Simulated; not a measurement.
# Charge state 0 of V_K in KCl (Fm-3m), part 2 of 2

One charge state (0) of a vacancy in KCl (Fm-3m), run in a cell of 54 host atoms with 1 K taken out.

Plane-wave PAW DFT, PBEsol; relaxation and single points of a defect supercell.

So far: The starting structure; Relaxation, PBEsol.

## 2. Relaxation, PBEsol (continued)

Level of this step: plane-wave PAW DFT, PBEsol; relaxation of all atoms of a defect supercell.

Step by step:

| step | energy less that of the first step (eV) | largest force component (eV/Å) |
| --- | --- | --- |
| 1 | 0.0000 | 0.2343 |
| 2 | -0.2019 | 0.1088 |
| 3 | -0.2407 | 0.0232 |
| 4 | -0.2420 | 0.0022 |

The atoms that moved most (Å, from the sites as typed, ahead of the random displacement, the mean shift of all atoms taken out):

| atom | dx | dy | dz | length |
| --- | --- | --- | --- | --- |
| Cl50 | 0.001 | 0.001 | 0.157 | 0.157 |
| Cl34 | 0.157 | 0.000 | 0.001 | 0.157 |
| Cl46 | 0.000 | 0.156 | 0.000 | 0.156 |
| Cl28 | -0.001 | 0.000 | -0.156 | 0.156 |
| Cl32 | -0.001 | -0.156 | -0.001 | 0.156 |
| Cl44 | -0.155 | 0.000 | -0.001 | 0.155 |
| K37 | 0.000 | 0.037 | -0.037 | 0.053 |
| K9 | 0.037 | -0.037 | 0.000 | 0.052 |

The largest force component ends at 0.0022 eV/Å, within the tolerance of 0.02 eV/Å. The energy fell by 0.24 eV, counted from the randomly displaced start.

The atoms nearest to the centre after the run:

| atom | distance (Å) |
| --- | --- |
| Cl44 | 3.271 |
| Cl50 | 3.276 |
| Cl46 | 3.276 |
| Cl32 | 3.279 |
| Cl28 | 3.280 |
| Cl34 | 3.284 |
| K13 | 4.357 |
| K9 | 4.357 |
| K37 | 4.362 |
| K47 | 4.363 |
| K45 | 4.364 |
| K15 | 4.364 |
| K49 | 4.364 |
| K21 | 4.368 |
| K35 | 4.368 |
| K52 | 4.369 |

## 3. Single point on the relaxed structure

The relaxed structure is kept and the sampling changed to a 2×2×2 shifted mesh. This run also reports how far each state near the gap is spread, and the spin density at the nuclei.

The sampling is now a 2×2×2 shifted mesh.

q0_M1.point/input.yaml reads:

```yaml
crystal:
  checkpoint: "../q0_M1.relax_smeared.run"
  host: checkpoint
basis:
  ecutwfc: 420
  xc_grid: 2
hamiltonian:
  xc: pbesol
kpoints:
  mp_grid: { grid: [2, 2, 2], shift: [0.5, 0.5, 0.5] }
magnetization:
  spin_polarized: true
  initial_magnetization: 1
  spin_locking: { lock_magnetization: hard }
scf:
  occupations: { method: fermi_dirac, width: 0.01 }
  max_iter: 80
output:
  forces: true
  eigenvalues: true
  charged_corrections:
    epsilon: 2.38
    static_epsilon: 5.25
    defect_position: [0.666667, 0.666667, 0.333333]
  eigenstates: { localisation: true }
  populations: true
  efg: {}
checkpoint:
  read: "../q0_M1.relax_smeared.run"
  write: "../q0_M1.point.run"
  compress: false
  write_wavefunctions: false
  write_every: 100000
```

Launch:

```sh
$ dft run input.yaml --threads 4 --pin off --max-ram 14131MiB --backend cpu --events-out ev --progress --plain --runs-dir out
```

Numbers of over 12 decimals in the logs are rounded to 6 here.

What it wrote:

```text
[...]
crystal.checkpoint: the structure is that of <dir>, a `relax` run, at its step 4: its result, under pbesol at a charge of 0 e; 53 atoms read, 0 with a starting moment; crystal.structure_sha256 for this input is
[...]
Crystal: 53 atoms, lattice volume = 1642.389 Å³
Basis set: ecut = 420 eV, 32143 PW (Γ), exchange–correlation on 180×180×180 points (8 copies of the dense FFT grid, shifted against one another)
Bands: 265, of which v1, the nominal top of the filled ones, is band 212 counted from 1 (211 counted from 0)
Symmetry: 1 space group operations
[...]
k-points: 4 of 8 (time reversal used)
[...]
Stability of the state it starts from, as read at its close in the collinear treatment: not read negative (Ritz values of 1 − χ₀K, real part plus size of imaginary part, from 1.0 to 1.0, by its mixing steps under no symmetry); [...]
Starting moments: Σ|m| = 1 μB on 53 of 53 sites; this step starts from the density that it was given
[...]
iter 1 solved again at ethr=2.44e-6 eV; its pass at ethr=3.10e-3 eV (dr2=1.03e-2 eV) is discarded
SCF iter   1: F=—  HF=-68158.628974 eV  |F-HF|=—  |Δ(HF+E_count)|=         —  Δρ=5.91e-4 (↑2.92e-5 ↓5.91e-4)  dr2=1.02e-2  dr2_m=1.34e-3  M=1.000 μB ∫|m|=1.022 μB  β_m=0.30  ethr=2.44e-6  ⟨swp⟩=15.8  Hψ=19235  notcnv=0  defer=19
[...]
spin=Collinear: Kerker preconditioning applied to the charge; magnetization (m = ρ↑ − ρ↓) channel mixes plain (no charge-response kernel on spin).
SCF iter   2: F=—  HF=-68158.628406 eV  |F-HF|=—  |Δ(HF+E_count)|=   5.68e-4  Δρ=3.37e-4 (↑3.79e-5 ↓3.37e-4)  dr2=3.72e-3  dr2_m=4.61e-4  M=1.000 μB ∫|m|=1.021 μB  β_m=0.49  ethr=2.42e-6  ⟨swp⟩=1.9  Hψ=2374  notcnv=0  defer=12
[...]
SCF iter  17: F=-68158.625072 eV  HF=-68158.625072 eV  |F-HF|=4.21e-9  |Δ(HF+E_count)|=   1.82e-9  Δρ=2.77e-7 (↑1.07e-7 ↓2.77e-7)  dr2=6.93e-9  dr2_m=3.08e-10  M=1.000 μB ∫|m|=1.020 μB  ethr=5.12e-12  ⟨swp⟩=2.0  Hψ=3825  notcnv=0
SCF 1 converged in 17 iterations: F = -68158.625072 eV  dr2 = 6.93e-9
[...]
SCF converged after 17 iterations
[...]
Magnetization: 1.0000 μB (212.0000 up, 211.0000 down)
Absolute magnetization: 1.0198 μB (∫|ρ↑−ρ↓|, with the PAW one-centre terms)
[...]
Per-site moments (μB) at R_I (Å): [(0.00102329, 1.238413), (0.023551, 1.287937), (-1.291426793889142e-5, 1.285628), [... 50 left out ...]
Free energy (F): -68158.625072 eV
[...]
Internal energy: -68158.610831 eV  (E = F + TS)
E sigma→0 (E₀):  -68158.617951 eV
Entropy (-TS):   -0.014241 eV (-0.269 meV/atom)
Fermi energy:    0.728198 (↑ 3.394313, ↓ 0.728198) eV
[...]
--- Forces (eV/Å), atoms counted from 1 ---
  atom   1  K     -0.00136688    -0.00169085     0.00657301
  atom   2  Cl    -0.00127967    -0.00072733    -0.00032154
  [... 6 atoms left out ...]
  atom   9  K     -0.00349465     0.00321105    -0.00026726
  [... 3 atoms left out ...]
  atom  13  K     -0.00317346     0.00009870     0.00275877
  [... 14 atoms left out ...]
  atom  28  Cl     0.00067930     0.00011171     0.00684664
  [... 3 atoms left out ...]
  atom  32  Cl     0.00027461     0.00635858     0.00057629
  [... 1 atom left out ...]
  atom  34  Cl    -0.00678698     0.00003337    -0.00032211
  [... 2 atoms left out ...]
  atom  37  K     -0.00022697    -0.00330247     0.00342799
  [... 6 atoms left out ...]
  atom  44  Cl     0.00627542    -0.00019454     0.00058326
  [... 1 atom left out ...]
  atom  46  Cl     0.00028391    -0.00668632    -0.00008096
  atom  47  K     -0.00016375     0.00273926    -0.00283788
  [... 2 atoms left out ...]
  atom  50  Cl    -0.00065560    -0.00042318    -0.00696897
  [... 3 atoms left out ...]
  max |Σ_I F_I| component: 1.39e-5 eV/Å
--- PAW observables at the nuclei: V_zz in 10²¹ V/m², potentials from the cell's mean, atoms counted from 1 ---
  [... 16 lines on atoms farther from the defect left out ...]
  atom   9  K  V_zz =    -0.185899   η = 0.0759   by run symmetry: allowed
            electrostatic potential = -2062.423971 V   contact ρ = 34665.475725 e/Å³   contact ρ_s (e/Å³): all electrons -0.008086, valence -0.007917
  [... 6 lines on atoms farther from the defect left out ...]
  atom  13  K  V_zz =    -0.183291   η = 0.1071   by run symmetry: allowed
[...]
atom  28  Cl V_zz =    +2.218681   η = 0.2173   by run symmetry: allowed
[...]
atom  32  Cl V_zz =    +2.209565   η = 0.2182   by run symmetry: allowed
[...]
atom  34  Cl V_zz =    +2.209713   η = 0.2182   by run symmetry: allowed
[...]
atom  37  K  V_zz =    -0.184988   η = 0.0921   by run symmetry: allowed
[...]
atom  44  Cl V_zz =    +2.220139   η = 0.2173   by run symmetry: allowed
[...]
atom  46  Cl V_zz =    +2.216110   η = 0.2175   by run symmetry: allowed
[...]
atom  47  K  V_zz =    -0.184432   η = 0.0969   by run symmetry: allowed
[...]
atom  50  Cl V_zz =    +2.207415   η = 0.2185   by run symmetry: allowed
[...]
--- Band table (eV; the first three rows and the last of 8) ---
[...]
[... further k-points left out ...]
--- Löwdin populations: 53 sites ---
  site symbol       q [e]    m [muB]
     0      K      8.2430    -0.0002
     1     Cl      7.6818     0.0260
  [... 6 atoms left out ...]
     8      K      8.2362    -0.0005
  [... 3 atoms left out ...]
    12      K      8.2362    -0.0005
  [... 14 atoms left out ...]
    27     Cl      7.6354     0.1016
  [... 3 atoms left out ...]
    31     Cl      7.6355     0.1014
  [... 1 atom left out ...]
    33     Cl      7.6355     0.1014
  [... 2 atoms left out ...]
    36      K      8.2362    -0.0005
  [... 6 atoms left out ...]
    43     Cl      7.6354     0.1016
  [... 1 atom left out ...]
    45     Cl      7.6354     0.1016
    46      K      8.2362    -0.0005
  [... 2 atoms left out ...]
    49     Cl      7.6356     0.1013
  [... 3 atoms left out ...]
  spilling = 0.003641 (of n_electrons = 423.000000)
```

Wall time 6.4 min (4 threads of Arm Neoverse V2, shared host); peak memory 7.9 GiB; 24 min of CPU time.

Under PBEsol at a 2×2×2 shifted mesh the largest force component on this structure is 0.01 eV/Å.

From eigenstates.tsv, first k-point; energies on the run's zero. The participation number counts the atoms that a state is spread over, of 53; bands count from 0.

| spin | band | energy (eV) | occupation | participation | largest share on | share |
| --- | --- | --- | --- | --- | --- | --- |
| down | 204 | 0.588 | 1.00 | 18.7 | Cl28 | 0.07 |
| down | 205 | 0.610 | 1.00 | 18.4 | Cl34 | 0.12 |
| down | 206 | 0.610 | 1.00 | 18.4 | Cl28 | 0.11 |
| down | 207 | 0.679 | 0.99 | 18.2 | Cl32 | 0.08 |
| down | 208 | 0.701 | 0.94 | 7.8 | Cl28 | 0.23 |
| down | 209 | 0.701 | 0.94 | 7.8 | Cl44 | 0.18 |
| down | 210 | 0.748 | 0.13 | 17.4 | Cl28 | 0.12 |
| down | 211 | 0.748 | 0.12 | 17.3 | Cl46 | 0.11 |
| down | 212 | 6.090 | 0.00 | 52.8 | K3 | 0.02 |
| down | 213 | 7.187 | 0.00 | 52.5 | K25 | 0.02 |
| down | 214 | 7.464 | 0.00 | 50.5 | K17 | 0.03 |
| up | 206 | 0.553 | 1.00 | 22.7 | Cl46 | 0.08 |
| up | 207 | 0.592 | 1.00 | 8.9 | Cl50 | 0.20 |
| up | 208 | 0.592 | 1.00 | 8.9 | Cl32 | 0.20 |
| up | 209 | 0.636 | 1.00 | 27.8 | Cl50 | 0.05 |
| up | 210 | 0.695 | 1.00 | 28.3 | Cl34 | 0.05 |
| up | 211 | 0.695 | 1.00 | 28.3 | Cl32 | 0.05 |
| up | 212 | 6.085 | 0.00 | 52.8 | K3 | 0.02 |
| up | 213 | 7.182 | 0.00 | 52.6 | K25 | 0.02 |
| up | 214 | 7.461 | 0.00 | 50.5 | K17 | 0.03 |
| up | 215 | 7.461 | 0.00 | 50.5 | K1 | 0.03 |
| up | 216 | 7.471 | 0.00 | 49.3 | K5 | 0.03 |

Valence electrons by atom (Löwdin), nearest atoms first, with the excess over far atoms of the same element, which can also hold differences between inequivalent host sites (the log counts sites from 0):

| atom | distance from the centre (Å) | electrons | excess |
| --- | --- | --- | --- |
| Cl44 | 3.27 | 7.635 | -0.048 |
| Cl50 | 3.28 | 7.636 | -0.047 |
| Cl46 | 3.28 | 7.635 | -0.047 |
| Cl32 | 3.28 | 7.636 | -0.047 |
| Cl28 | 3.28 | 7.635 | -0.048 |
| Cl34 | 3.28 | 7.636 | -0.047 |
| K13 | 4.36 | 8.236 | -0.005 |
| K9 | 4.36 | 8.236 | -0.005 |

The largest moments in the atoms' spheres: Cl44 0.09, Cl28 0.09, Cl46 0.09, Cl34 0.09, Cl32 0.09, Cl50 0.09 μB.

Isotropic hyperfine couplings from the contact spin densities (Fermi contact term with core polarisation, no dipolar part), the largest:

| atom | isotope | distance from the centre (Å) | contact spin density (e/Å³) | A (MHz) |
| --- | --- | --- | --- | --- |
| Cl44 | 35Cl | 3.27 | 0.0174 | 1.1 |
| Cl28 | 35Cl | 3.28 | 0.0174 | 1.1 |
| Cl46 | 35Cl | 3.28 | 0.0174 | 1.1 |
| Cl32 | 35Cl | 3.28 | 0.0174 | 1.1 |
| Cl34 | 35Cl | 3.28 | 0.0174 | 1.1 |
| Cl50 | 35Cl | 3.28 | 0.0174 | 1.1 |
| Cl6 | 35Cl | 9.36 | 0.00646 | 0.4 |
| Cl4 | 35Cl | 6.97 | 0.00514 | 0.3 |
| Cl2 | 35Cl | 6.97 | 0.00513 | 0.3 |
| Cl42 | 35Cl | 6.98 | 0.00512 | 0.3 |

From the caveats of place-levels on the PBEsol run of this state at a 2×2×2 shifted mesh, each cut to its opening words:

- charge 0 (1 μB): its alignment with the host at atomic sites is doubtful: the cell is too small to show whether the defect's potential has decayed: take a larger one

## 4. What came out

| Quantity | Value |
| --- | --- |
| charge | 0 |
| total moment | 1.00 μB, locked in the input |
| energy gained in the first finished relaxation of this state as set up | 0.24 eV, from the randomly displaced start |
| largest displacement from the ideal sites | 0.16 Å |
| atoms nearest to the centre | Cl 3.27, Cl 3.28, Cl 3.28, Cl 3.28, Cl 3.28, Cl 3.28 Å |
| states at the filling edge | filled in part |
| largest moment in an atom's sphere | 0.09 μB on Cl44; 5 others come within a tenth of that |

In words: At charge 0 the cell relaxes by 0.24 eV from its start (a figure that depends in part on that start) in its first finished relaxation; after the last one (PBEsol) atoms stand up to 0.16 Å from the ideal sites. place-levels (PBEsol) holds charge 0 at 1 μB, and puts (+1/0) at 0.00 eV (with band filling) and (0/−1) at 0.34 eV above the valence top, with a gap of 5.10 eV. The energy fell by 0.242 eV from the randomly displaced start; against the sites as typed, Cl50 ends farthest off, by 0.16 Å, once the mean shift is taken out. Under PBEsol at a 2×2×2 shifted mesh, some levels at the filling edge are filled in part, under a smearing of 0.01 eV. Fixed occupations did not converge here, and a width of 0.01 eV did. What this leaves open: PBEsol makes the gap too small and tends to spread out bound carriers.

[Logs are printed without paths, hosts, clocks, repeated set-up lines and the standing remarks that a program may print on its own settings, such as how far it seeks lower states.]

[Hosts, paths, dates, database ids (printed as entryN), source tags and the programs' standing remarks are cut or masked in the printed files.]

[A defect's name tells the site on which it was built; relaxed atoms can leave that site.]

[For some hosts the program warned that the k-mesh of the response run may be too coarse for force constants and the static dielectric constant; such warnings are not shown here.]
